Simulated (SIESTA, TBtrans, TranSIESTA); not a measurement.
# Green-function transport: point contact of two Pd(111) tips, apexes (Pd and Pd) 3.14 Å apart as built, 3 x 3 cell (relaxed at zero bias, lead layers held), part 2 of 4

The experiment to be met: low-temperature conductance histograms of Rh, Pd, Ir and Pt show a single peak, centred between 1.5 and 2.5 G0, taken as a one-atom contact (Quantum properties of atomic-sized conductors (review, 2002), arXiv cond-mat/0208239). Aim: how much does the transmission of point contact of two Pd(111) tips, apexes (Pd and Pd) 3.14 Å apart as built, 3 x 3 cell (relaxed at zero bias, lead layers held) hang on the level of theory, and what does each level cost? The current runs along the third cell vector; the first and last atoms are layers of the leads.

SIESTA 5.4.2, TBtrans 5.4.2 and TranSIESTA 5.4.2; PBE, numerical atomic orbitals (SZP), PseudoDojo norm-conserving files converted to PSML; other levels are named step by step (the session's first sound run).

So far. Step 2 (Relaxation with the leads held): The path lists 10 of the run's 11 geometries; the energy of the last one is missing from the table. From the first geometry to the last the energy changes by -0.390 eV. Step 3 (Bulk run of the lead): SIESTA lists orbital radii in bohr. The longest on the lead's atoms, 7.50 bohr, is 3.97 Å, so two such orbitals overlap up to 7.94 Å; the nearest atoms of layers two apart are 9.24 Å apart.

In doubt: a PseudoDojo file used here is known to give poor structures and forces, which bears on pressures, cells, forces and phonons.

## Step 4: The junction at zero bias, case PBE, SZP, periodic

This step: PBE, numerical atomic orbitals (SZP), PseudoDojo norm-conserving files converted to PSML; periodic run of the junction (SIESTA 5.4.2).

System of this step: point contact of two Pd(111) tips, apexes (Pd and Pd) 3.14 Å apart as built, 3 x 3 cell as built, then relaxed. The cell holds 71 atoms: 71 Pd. Cell: a = 8.358 Å, b = 8.358 Å, c = 25.660 Å, α = 90.0°, β = 90.0°, γ = 60.0°. Regions: left electrode layer, 27 atoms (27 Pd); scattering region, 17 atoms (17 Pd); right electrode layer, 27 atoms (27 Pd). The structure's axis is c.

The junction runs as a periodic cell, and its Hamiltonian is saved for the transmission.

Input file DEV.fdf:

```
SystemLabel DEV
NumberOfAtoms 71
NumberOfSpecies 1
%block ChemicalSpeciesLabel
  1 46 Pd
%endblock ChemicalSpeciesLabel
LatticeConstant 1.0 Ang
%block LatticeVectors
  8.358002 0.000000 0.000000
  4.179001 7.238242 0.000000
  0.000000 0.000000 25.660125
%endblock LatticeVectors
AtomicCoordinatesFormat Ang
%block AtomicCoordinatesAndAtomicSpecies
  0.000000 0.000000 1.137380 1
  1.393000 2.412747 1.137380 1
  2.786001 4.825495 1.137380 1
  2.786001 0.000000 1.137380 1
  4.179001 2.412747 1.137380 1
  5.572001 4.825495 1.137380 1
  5.572001 0.000000 1.137380 1
  6.965002 2.412747 1.137380 1
  8.358002 4.825495 1.137380 1
  1.393000 0.804249 3.412140 1
  2.786001 3.216997 3.412140 1
  4.179001 5.629744 3.412140 1
  4.179001 0.804249 3.412140 1
  5.572001 3.216997 3.412140 1
  6.965002 5.629744 3.412140 1
  6.965002 0.804249 3.412140 1
  8.358002 3.216997 3.412140 1
  9.751003 5.629744 3.412140 1
  2.786001 1.608498 5.686900 1
  4.179001 4.021246 5.686900 1
  5.572001 6.433993 5.686900 1
  5.572001 1.608498 5.686900 1
  6.965002 4.021246 5.686900 1
  8.358002 6.433993 5.686900 1
  8.358002 1.608498 5.686900 1
  9.751003 4.021246 5.686900 1
  11.144003 6.433993 5.686900 1
  5.572778 4.818619 7.825417 1
  4.185181 2.416316 7.825009 1
  6.959435 2.416858 7.825417 1
  5.571817 3.216890 9.902964 1
  5.571840 3.216903 13.481140 1
  5.572678 4.819738 15.555106 1
  4.184088 2.415685 15.555329 1
  6.960355 2.416212 15.555106 1
  2.786001 1.608498 17.698464 1
  4.179001 4.021246 17.698464 1
  5.572001 6.433993 17.698464 1
  5.572001 1.608498 17.698464 1
  6.965002 4.021246 17.698464 1
  8.358002 6.433993 17.698464 1
  8.358002 1.608498 17.698464 1
  9.751003 4.021246 17.698464 1
  11.144003 6.433993 17.698464 1
  0.000000 0.000000 19.973224 1
  1.393000 2.412747 19.973224 1
  2.786001 4.825495 19.973224 1
  2.786001 0.000000 19.973224 1
  4.179001 2.412747 19.973224 1
  5.572001 4.825495 19.973224 1
  5.572001 0.000000 19.973224 1
  6.965002 2.412747 19.973224 1
  8.358002 4.825495 19.973224 1
  1.393000 0.804249 22.247985 1
  2.786001 3.216997 22.247985 1
  4.179001 5.629744 22.247985 1
  4.179001 0.804249 22.247985 1
  5.572001 3.216997 22.247985 1
  6.965002 5.629744 22.247985 1
  6.965002 0.804249 22.247985 1
  8.358002 3.216997 22.247985 1
  9.751003 5.629744 22.247985 1
  2.786001 1.608498 24.522745 1
  4.179001 4.021246 24.522745 1
  5.572001 6.433993 24.522745 1
  5.572001 1.608498 24.522745 1
  6.965002 4.021246 24.522745 1
  8.358002 6.433993 24.522745 1
  8.358002 1.608498 24.522745 1
  9.751003 4.021246 24.522745 1
  11.144003 6.433993 24.522745 1
%endblock AtomicCoordinatesAndAtomicSpecies
XC.Functional GGA
XC.Authors PBE
PAO.BasisSize SZP
PAO.EnergyShift 0.01 Ry
PAO.SplitNorm 0.15
Mesh.Cutoff 300 Ry
ElectronicTemperature 300 K
Spin non-polarized
MaxSCFIterations 200
SCF.MustConverge true
SCF.DM.Tolerance 0.0001
SCF.H.Tolerance 0.001 eV
SCF.Mixer.Method Pulay
SCF.Mixer.Weight 0.05
SCF.Mixer.History 10
WriteMullikenPop 1
%block kgrid.MonkhorstPack
  4 0 0 0.0
  0 4 0 0.0
  0 0 2 0.0
%endblock kgrid.MonkhorstPack
%block TS.Elecs
  Left
  Right
%endblock TS.Elecs
%block TS.Elec.Left
  HS ELEC.TSHS
  chemical-potential Left
  semi-inf-direction -A3
  electrode-position 1
  bulk false
  Eta 0.0001 eV
  Out-of-core true
  tbt.Out-of-core false
%endblock TS.Elec.Left
%block TS.Elec.Right
  HS ELEC.TSHS
  chemical-potential Right
  semi-inf-direction +A3
  electrode-position end -1
  bulk false
  Eta 0.0001 eV
  Out-of-core true
  tbt.Out-of-core false
%endblock TS.Elec.Right
%block TS.ChemPots
  Left
  Right
%endblock TS.ChemPots
%block TS.ChemPot.Left
  mu V/2
  contour.eq
    begin
      C-Left
      T-Left
    end
%endblock TS.ChemPot.Left
%block TS.Contour.C-Left
  part circle
  from -110.0 eV + V/2 to -10 kT + V/2
  points 40
  method g-legendre
%endblock TS.Contour.C-Left
%block TS.Contour.T-Left
  part tail
  from prev to inf
  points 10
  method g-fermi
%endblock TS.Contour.T-Left
%block TS.ChemPot.Right
  mu -V/2
  contour.eq
    begin
      C-Right
      T-Right
    end
%endblock TS.ChemPot.Right
%block TS.Contour.C-Right
  part circle
  from -110.0 eV - V/2 to -10 kT - V/2
  points 40
  method g-legendre
%endblock TS.Contour.C-Right
%block TS.Contour.T-Right
  part tail
  from prev to inf
  points 10
  method g-fermi
%endblock TS.Contour.T-Right
TS.Elecs.Neglect.Principal true
TS.Contours.Eq.Pole 2.5 eV
%block TS.Contours.nEq
  neq
%endblock TS.Contours.nEq
%block TS.Contour.nEq.neq
  part line
  from -|V|/2 - 5 kT to |V|/2 + 5 kT
  delta 0.02 eV
  method mid-rule
%endblock TS.Contour.nEq.neq
SaveElectrostaticPotential true
DM.UseSaveDM true
SolutionMethod diagon
TS.HS.Save true
```

Started as:

```console
$ OMP_NUM_THREADS=1 mpirun -n 8 siesta DEV.fdf > periodic.scf0.out
```

Output:

```text
[set-up: chosen lines alone; mixer, timer, moment and ruler lines and repeats of a warning are left out throughout]
                           *  WELCOME TO SIESTA  *
reinit: Reading from file DEV.fdf
reinit: System Label: DEV
Semicore shell(s) with  8 electrons included in the valence for Pd
# WARNING: This information might be incomplete!
siesta: System type = bulk
initatomlists: Number of atoms, orbitals, and projectors:     71   923  1278
redata: Spin configuration                          = none
redata: Mesh Cutoff                                 =   300.0000 Ry
redata: Max. number of SCF Iter                     =      200
Total number of electrons:  1278.000000
siesta: k-grid: Number of k-points = 23
Attempting to read DM from file... Failed...
InitMesh: MESH = 80 x 80 x 270 = 1728000
InitMesh: Mesh cutoff (required, used) =   300.000   305.993 Ry
[...]
iscf     Eharris(eV)        E_KS(eV)     FreeEng(eV)     dDmax    Ef(eV) dHmax(eV)
   scf:    1  -261132.460157  -261570.708667  -261571.107782  0.751390 -4.887909 25.831607
   scf:    2  -252799.744185  -258962.655852  -258962.816844  0.786174 -4.962092162.834072
   scf:    3  -261672.112233  -261621.986881  -261622.382051  0.778371 -5.030996 14.733160
   scf:    4  -261634.026664  -261631.492990  -261631.894283  0.018312 -5.037162  6.948248
   scf:    5  -261633.608229  -261632.624370  -261633.026729  0.004077 -5.039771  7.322888
   scf:    6  -261626.150544  -261640.736099  -261641.160819  0.179363 -5.219026  6.896191
   scf:    7  -261629.414851  -261636.859588  -261637.285248  0.036959 -5.362590  9.609078
   scf:    8  -261649.844218  -261646.662426  -261647.093180  0.113623 -5.445068  4.425011
   scf:    9  -261643.087813  -261649.266018  -261649.699690  0.095810 -5.609230  3.787616
   scf:   10  -261649.705473  -261649.651974  -261650.092090  0.021384 -5.700341  4.390145
   scf:   11  -261651.242664  -261652.171208  -261652.621553  0.045326 -5.718950  0.661222
   scf:   12  -261650.115367  -261651.655967  -261652.105192  0.013105 -5.719362  2.518063
   scf:   13  -261652.507771  -261652.207388  -261652.658721  0.005486 -5.715128  0.977255
   scf:   14  -261652.344954  -261652.305069  -261652.758954  0.003326 -5.706563  0.376310
   scf:   15  -261652.315163  -261652.315218  -261652.770916  0.003142 -5.700023  0.070820
   scf:   16  -261652.314628  -261652.315108  -261652.771352  0.000739 -5.699325  0.038113
   scf:   17  -261652.314864  -261652.315012  -261652.771528  0.000573 -5.698754  0.039916
   scf:   18  -261652.314845  -261652.314944  -261652.771804  0.000600 -5.697956  0.037097
   scf:   19  -261652.313723  -261652.314377  -261652.772363  0.001382 -5.695446  0.017326
   scf:   20  -261652.313462  -261652.313935  -261652.772496  0.000658 -5.694249  0.015490
   scf:   21  -261652.313415  -261652.313687  -261652.772510  0.000269 -5.693814  0.023068
   scf:   22  -261652.313587  -261652.313641  -261652.772531  0.000127 -5.693644  0.012815
   scf:   23  -261652.313490  -261652.313567  -261652.772549  0.000076 -5.693609  0.009904
   scf:   24  -261652.313157  -261652.313365  -261652.772570  0.000142 -5.693595  0.005443
   scf:   25  -261652.313244  -261652.313305  -261652.772573  0.000037 -5.693498  0.003887
   scf:   26  -261652.313297  -261652.313301  -261652.772573  0.000022 -5.693497  0.002343
   scf:   27  -261652.313240  -261652.313271  -261652.772574  0.000025 -5.693381  0.001831
   scf:   28  -261652.313232  -261652.313252  -261652.772575  0.000036 -5.693299  0.000816
SCF Convergence by DM+H criterion
max |DM_out - DM_in|         :     0.0000356351
max |H_out - H_in|      (eV) :     0.0008162005
SCF cycle converged after 28 iterations
[...]
siesta: E_KS(eV) =          -261652.3133
[...]
Max    0.451293    constrained
[...]
siesta: Final energy (eV):
siesta:  Band Struct. =  -42004.205259
siesta:       Kinetic =   87118.747691
siesta:       Hartree =  476755.823105
siesta:         Edftu =       0.000000
siesta:       Eso     =       0.000000
siesta:    Ext. field =       0.000000
siesta:         Exch. =  -38421.949521
siesta:         Corr. =   -2305.375590
siesta:     Bulk bias =       0.000000
siesta:   Exch.-corr. =  -40727.325111
siesta:  Ion-electron =-1049009.251122
siesta:       Ion-ion =  264209.692185
siesta:       Ekinion =       0.000000
siesta: D3 dispersion =       0.000000
siesta:         Total = -261652.313252
siesta:         Fermi =      -5.693299
[...]
WARNING: BASIS_ENTHALPY and BASIS_HARRIS_ENTHALPY files are deprecated. They will be removed in future releases.
[...]
dhscf: Vacuum level (max, mean) =   -0.487760   -0.724243 eV
[...]
Job completed
Job completed
```

Run time: 14 min. Hardware: 8 MPI ranks of Arm Neoverse N1, shared host; peak memory 2.2 GiB.

This step gave:

```yaml
free_energy: -261652.7726 eV
fermi_energy: -5.693 eV
orbitals: 923
```

This run is periodic; the leads' self-energies come in only at the next step. The largest force on an atom between the electrode layers is 0.56 eV/Å; atoms there that the relaxation held count too.

## Step 5: T(E) at 0 V, case PBE, SZP, periodic

This step: PBE, numerical atomic orbitals (SZP), PseudoDojo norm-conserving files converted to PSML; Hamiltonian of the periodic cell between leads' self-energies (TBtrans 5.4.2).

With the Hamiltonian fixed, the transmission follows on an energy grid along the real axis; no further self-consistency is needed.

Input file TBT.fdf:

```
TS.Voltage 0 eV
TBT.HS DEV.TSHS
%block TBT.k
  4 0 0 0.0
  0 4 0 0.0
  0 0 1 0.0
%endblock TBT.k
%block TBT.Contour.line
  from -1.02 eV to 1.02 eV
  delta 0.04 eV
  method mid-rule
%endblock TBT.Contour.line
TBT.T.Bulk true
TBT.DOS.Gf true
TBT.T.Eig 5
TBT.Elecs.Eta 0.0001 eV
%include DEV.fdf
```

Started as:

```console
$ OMP_NUM_THREADS=1 mpirun -n 8 tbtrans TBT.fdf > periodic.tbt0.out
```

Output:

```text
[set-up: chosen lines alone; mixer, timer, moment and ruler lines and repeats of a warning are left out throughout]
                           *  WELCOME TO TBtrans  *
reinit: Reading from file TBT.fdf
reinit: System Label: DEV
tbt: Number of transport k-points = 10
tbt: Electronic temperature (reference)             =  300.0000 K
tbt: No applied bias
tbt:           >> Electrodes <<
tbt: >> Left
tbt:   Chemical shift                               =    0.000000 eV
tbt:   Electronic temperature                       =  300.000000 K
tbt:   Electrode self-energy imaginary Eta          =  0.1000E-03 eV
tbt: >> Right
tbt:   Chemical shift                               =    0.000000 eV
tbt:   Electronic temperature                       =  300.000000 K
tbt:   Electrode self-energy imaginary Eta          =  0.1000E-03 eV
ts:              >> TBtrans contour <<
 Left principal cell is perfect!
 Right principal cell is perfect!
Region (17): [A]-device
  [ 28 -- 44 ]
  [ 1 -- 27 ]
  [ 28 -- 32 ]
  [ 45 -- 71 ]
  [ 32 -- 44 ]
Region (2): [TRI] device region
tbt: [memory] sum of electrode and sparse: 33.654 MB
tbt: Estimated file size of DEV.TBT.nc: 1.822 MB
[...]
Currents (ensure entire Fermi function window):
Left -> Right, V [V] / I [A]:  0.00000     V /  0.00000     A
Left -> Right, V [V] / P [W]:  0.00000     V /  0.00000     W
```

It took 8.1 min on 8 MPI ranks; peak memory 0.85 GiB.

This step gave:

```
transmission at the Fermi level : 0.9151
open channels of the lead       : 12.04
conductance                     : 0.8061 G₀
```

One spin. Transmission against energy, zero at the Fermi level:

```csv
energy (eV),transmission
-1.000,0.771
-0.960,0.845
-0.920,0.903
-0.880,0.842
-0.840,0.906
-0.800,0.935
-0.760,1.00
-0.720,0.978
-0.680,0.914
-0.640,0.878
-0.600,0.983
-0.560,0.749
-0.520,0.507
-0.440,0.273
-0.400,0.248
-0.360,0.248
-0.280,0.397
-0.240,0.505
-0.200,0.551
-0.120,0.722
-0.080,0.891
-0.040,0.901
0.000,0.915
0.040,0.634
0.080,0.601
0.120,0.519
0.200,0.446
0.240,0.458
0.280,0.483
0.360,0.492
0.400,0.493
0.440,0.493
0.520,0.492
0.560,0.490
0.640,0.488
0.680,0.488
0.720,0.500
0.800,0.520
0.840,0.530
0.880,0.540
0.960,0.568
1.000,0.592
```

At the mean Fermi level; k in fractions of b1, b2. Transmission by k:

| k1 | k2 | weight | t |
| --- | --- | --- | --- |
| -0.25 | 1.13e-17 | 0.125 | 0.8378 |
| 0 | 0 | 0.0625 | 0.4825 |
| 0.5 | -2.26e-17 | 0.0625 | 0.5789 |
| -0.25 | 0.25 | 0.125 | 1.232 |
| 0 | 0.25 | 0.125 | 0.8378 |
| 0.25 | 0.25 | 0.125 | 0.8428 |
| 0.5 | 0.25 | 0.125 | 1.23 |
| -0.25 | 0.5 | 0.125 | 1.23 |
| 0 | 0.5 | 0.0625 | 0.5789 |
| 0.5 | 0.5 | 0.0625 | 0.5787 |

One spin. Table of open channels of the lead by energy, zero at the Fermi level:

```
energy (eV)  open channels of the lead
     -1.000                       16.9
     -0.920                       17.2
     -0.800                       15.4
     -0.720                       16.9
     -0.600                       16.5
     -0.520                       15.7
     -0.440                       15.4
     -0.320                       15.5
     -0.240                       18.0
     -0.160                       18.7
     -0.040                       15.7
      0.000                       12.0
      0.040                       10.5
      0.160                       6.43
      0.240                       6.05
      0.320                       3.81
      0.440                       3.81
      0.520                       3.81
      0.600                       3.81
      0.720                       4.94
      0.800                       4.94
      0.920                       4.94
      1.000                       5.68
```

The eigenchannel transmission by energy, zero at the Fermi level:

| energy (eV) | channel 1 | channel 2 | channel 3 | channel 4 | channel 5 |
| --- | --- | --- | --- | --- | --- |
| -1.000 | 0.710 | 0.0333 | 0.0267 | 0.00129 | 1.3e-4 |
| -0.920 | 0.854 | 0.0291 | 0.0179 | 0.00207 | 1.8e-4 |
| -0.800 | 0.888 | 0.0299 | 0.0124 | 0.00406 | 2.5e-4 |
| -0.680 | 0.760 | 0.0926 | 0.0516 | 0.00968 | 5.4e-4 |
| -0.600 | 0.610 | 0.253 | 0.106 | 0.0128 | 0.00101 |
| -0.520 | 0.338 | 0.0887 | 0.0639 | 0.0153 | 0.00144 |
| -0.400 | 0.129 | 0.0591 | 0.0408 | 0.0179 | 2.9e-4 |
| -0.280 | 0.185 | 0.129 | 0.0733 | 0.00946 | 1.3e-4 |
| -0.200 | 0.274 | 0.157 | 0.116 | 0.00415 | 1.1e-4 |
| -0.120 | 0.421 | 0.177 | 0.122 | 0.00247 | 1.1e-4 |
| 0.000 | 0.619 | 0.195 | 0.101 | 2.9e-4 | 9.4e-5 |
| 0.120 | 0.361 | 0.130 | 0.0283 | 4.0e-5 | 3.0e-6 |
| 0.200 | 0.429 | 0.0111 | 0.00553 | 1.7e-5 | 6.6e-7 |
| 0.280 | 0.480 | 0.00136 | 8.8e-4 | 1.1e-5 | 1.1e-7 |
| 0.400 | 0.492 | 4.7e-4 | 1.9e-4 | 7.1e-6 | 5.4e-8 |
| 0.520 | 0.491 | 3.1e-4 | 8.6e-5 | 4.9e-6 | 2.8e-8 |
| 0.600 | 0.489 | 2.8e-4 | 7.5e-5 | 3.8e-6 | 1.8e-8 |
| 0.680 | 0.488 | 3.1e-4 | 7.7e-5 | 3.3e-6 | 1.7e-8 |
| 0.800 | 0.519 | 3.9e-4 | 1.5e-4 | 2.7e-6 | 3.3e-8 |
| 0.920 | 0.550 | 4.6e-4 | 2.2e-4 | 2.1e-6 | 3.3e-8 |
| 1.000 | 0.591 | 5.3e-4 | 3.0e-4 | 1.9e-6 | 3.3e-8 |

The conductance is 0.806 G0. That is a thermal mean; T at the Fermi level itself gives 0.915 G0, and T(E) is not smooth near it. The largest eigenchannels at the Fermi level pass 0.62, 0.20 and 0.10 (means over the transverse mesh). By hand: With G0 = 2e²/h = 77.48 µS, G = 0.806 × 77.48 µS = 62.5 µS, a resistance of 16.0 kΩ a cell.

## Step 6: Self-consistent junction, 0 V, case basis SZ

This step: PBE, numerical atomic orbitals (SZ), PseudoDojo norm-conserving files converted to PSML; periodic run of the junction (SIESTA 5.4.2).

Changed here: basis SZ. A smaller basis is cheaper as a rule and a larger one more complete; the conductance shows what that is worth. The electrode was run again at this level first.

Edit DEV.fdf of step 4 so:

```diff
@@ -88,3 +88,3 @@
 XC.Authors PBE
-PAO.BasisSize SZP
+PAO.BasisSize SZ
 PAO.EnergyShift 0.01 Ry
```

Started as:

```console
$ OMP_NUM_THREADS=1 mpirun -n 8 siesta DEV.fdf > sz.scf0.out
```

Output:

```text
[...]
initatomlists: Number of atoms, orbitals, and projectors:     71   710  1278
siesta: k-grid: Number of k-points = 23
Attempting to read DM from file... Failed...
InitMesh: MESH = 80 x 80 x 270 = 1728000
[...]
iscf     Eharris(eV)        E_KS(eV)     FreeEng(eV)     dDmax    Ef(eV) dHmax(eV)
[...]
scf:   24  -261571.888514  -261571.888529  -261572.343189  0.000065 -4.505187  0.001968
   scf:   25  -261571.888506  -261571.888518  -261572.343190  0.000041 -4.505160  0.002554
   scf:   26  -261571.888503  -261571.888510  -261572.343190  0.000028 -4.505104  0.001061
   scf:   27  -261571.888462  -261571.888486  -261572.343191  0.000037 -4.505031  0.000723
[...]
SCF Convergence by DM+H criterion
max |DM_out - DM_in|         :     0.0000368095
max |H_out - H_in|      (eV) :     0.0007225376
SCF cycle converged after 27 iterations
siesta:         Total = -261571.888486
siesta:         Fermi =      -4.505031
dhscf: Vacuum level (max, mean) =   -0.508094   -0.609109 eV
Job completed
```

It took 7.5 min on 8 MPI ranks; peak memory 1.8 GiB.

## Step 7: Transmission at zero bias, case basis SZ

This step: PBE, numerical atomic orbitals (SZ), PseudoDojo norm-conserving files converted to PSML; Hamiltonian of the periodic cell between leads' self-energies (TBtrans 5.4.2).

TBT.fdf is that of step 5.

Started as:

```console
$ OMP_NUM_THREADS=1 mpirun -n 8 tbtrans TBT.fdf > sz.tbt0.out
```

Output:

```text
[set-up: chosen lines alone; mixer, timer, moment and ruler lines and repeats of a warning are left out throughout]
                           *  WELCOME TO TBtrans  *
reinit: Reading from file TBT.fdf
reinit: System Label: DEV
tbt: Number of transport k-points = 10
tbt: Electronic temperature (reference)             =  300.0000 K
tbt: No applied bias
tbt:           >> Electrodes <<
tbt: >> Left
tbt:   Chemical shift                               =    0.000000 eV
tbt:   Electronic temperature                       =  300.000000 K
[...]
tbt:   Electronic temperature                       =  300.000000 K
tbt:   Electrode self-energy imaginary Eta          =  0.1000E-03 eV
ts:              >> TBtrans contour <<
 Left principal cell is perfect!
 Right principal cell is perfect!
Region (17): [A]-device
  [ 28 -- 44 ]
  [ 1 -- 27 ]
  [ 28 -- 32 ]
  [ 45 -- 71 ]
  [ 32 -- 44 ]
Region (2): [TRI] device region
tbt: [memory] sum of electrode and sparse: 16.280 MB
tbt: Estimated file size of DEV.TBT.nc: 1.406 MB
[...]
Currents (ensure entire Fermi function window):
Left -> Right, V [V] / I [A]:  0.00000     V /  0.00000     A
Left -> Right, V [V] / P [W]:  0.00000     V /  0.00000     W
```

Run time: 3.8 min. Hardware: 8 MPI ranks; peak memory 0.58 GiB.

One spin. The transmission by energy, zero at the Fermi level:

```
energy (eV)  transmission
     -1.000         0.705
     -0.960         0.751
     -0.880         0.797
     -0.840         0.810
     -0.800         0.804
     -0.720         0.665
     -0.680         0.476
     -0.640         0.450
     -0.560         0.421
     -0.520         0.345
     -0.440         0.270
     -0.400         0.269
     -0.360         0.283
     -0.280         0.305
     -0.240         0.308
     -0.200         0.302
     -0.120         0.461
     -0.080         0.677
     -0.040         0.653
      0.000         0.753
      0.040         0.697
      0.080         0.566
      0.120         0.501
      0.200         0.486
      0.240         0.483
      0.280         0.486
      0.360         0.486
      0.400         0.476
      0.440         0.467
      0.520         0.452
      0.560         0.446
      0.640         0.437
      0.680         0.433
      0.720         0.430
      0.800         0.425
      0.840         0.422
      0.880         0.435
      0.960         0.471
      1.000         0.486
```

The conductance is 0.684 G0, 15 % under that of the case PBE, SZP, periodic. The largest eigenchannels at the Fermi level pass 0.48, 0.20 and 0.075 (means over the transverse mesh).

(Part 2 of 4 ends here.)

[Logs are printed without paths, hosts, clocks, repeated set-up lines and the standing remarks that a program may print on its own settings, such as how far it seeks lower states.]

[Hosts, paths, dates, database ids (printed as entryN), source tags and the programs' standing remarks are cut or masked in the printed files.]

[The hand estimate by Mott's formula is printed only where it lies within 25 % of the full integral.]
